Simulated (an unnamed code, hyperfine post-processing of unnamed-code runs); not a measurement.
# Reading the 31P spectrum of NaMnPO4

Calculated values: DFT, PBEsol+U, plane-wave PAW, default files (PAW set soft_2), collinear spin, scalar-relativistic (unnamed code), contact and point-dipole shifts scaled to 340 K with Θ = 0 K (a pure Curie law); spin-only moments, above the ordering temperature.

```
Mn P Na O
1.0
     9.08820    0.00000    0.00000
     0.00000    6.90410    0.00000
     0.00000    0.00000    5.11340
Mn P Na O
4 4 4 16
Direct
  0.50000 0.50000 0.50000
  0.00000 0.50000 0.00000
  0.50000 0.00000 0.50000
  0.00000 0.00000 0.00000
  0.67612 0.25000 0.97331
  0.82388 0.75000 0.47331
  0.32388 0.75000 0.02669
  0.17612 0.25000 0.52669
  0.64884 0.75000 0.97567
  0.85116 0.25000 0.47567
  0.35116 0.25000 0.02433
  0.14884 0.75000 0.52433
  0.62050 0.25000 0.26163
  0.87950 0.75000 0.76163
  0.37950 0.75000 0.73837
  0.12050 0.25000 0.23837
  0.84873 0.25000 0.95905
  0.65127 0.75000 0.45905
  0.15127 0.75000 0.04095
  0.34873 0.25000 0.54095
  0.37894 0.93275 0.16809
  0.12106 0.06725 0.66809
  0.62106 0.43275 0.83191
  0.87894 0.56725 0.33191
  0.62106 0.06725 0.83191
  0.87894 0.93275 0.33191
  0.37894 0.56725 0.16809
  0.12106 0.43275 0.66809
```

31P MAS at 11.7 T (201.8 MHz), 40 kHz, 340 K; contact and dipolar shift alone, no orbital or quadrupolar part; lines under 1.5 % of the strongest are left out. NMR lines, with heights relative to the strongest:

```tsv
position (ppm)	intensity
17662.1	2.3
17860.3	12
18058.5	38
18256.6	100
18454.8	86
18653.0	80
18851.2	41
19049.3	15
19247.5	3.2
```

Q: Find the isotropic shifts among the lines and assign them to the P sites.

Sidebands are spaced by 198 ppm (the spinning rate over the resonance of 201.8 MHz). An isotropic line need not be the tallest: it is the area-weighted centre of its own family of sidebands, and the one that stays put when the rate is changed. Isotropic shifts: 18455 ppm for atom 5 and the 3 atoms equivalent to it (6 Mn through links of 128° (4) and 138° (2)), reduced anisotropy 599 ppm.

Cost of the run (unnamed code, SCF and fields at the nuclei, PBEsol+U, spin-polarised, NaMnPO4, 28 atoms, k-mesh 3×4×5, cutoff 420 eV): 55 s of wall time on 4 threads of Arm Neoverse V2, shared host.

[Logs are printed without paths, hosts, clocks, repeated set-up lines and the standing remarks that a program may print on its own settings, such as how far it seeks lower states.]

[Hosts, paths, dates, database ids (printed as entryN), source tags and the programs' standing remarks are cut or masked in the printed files.]
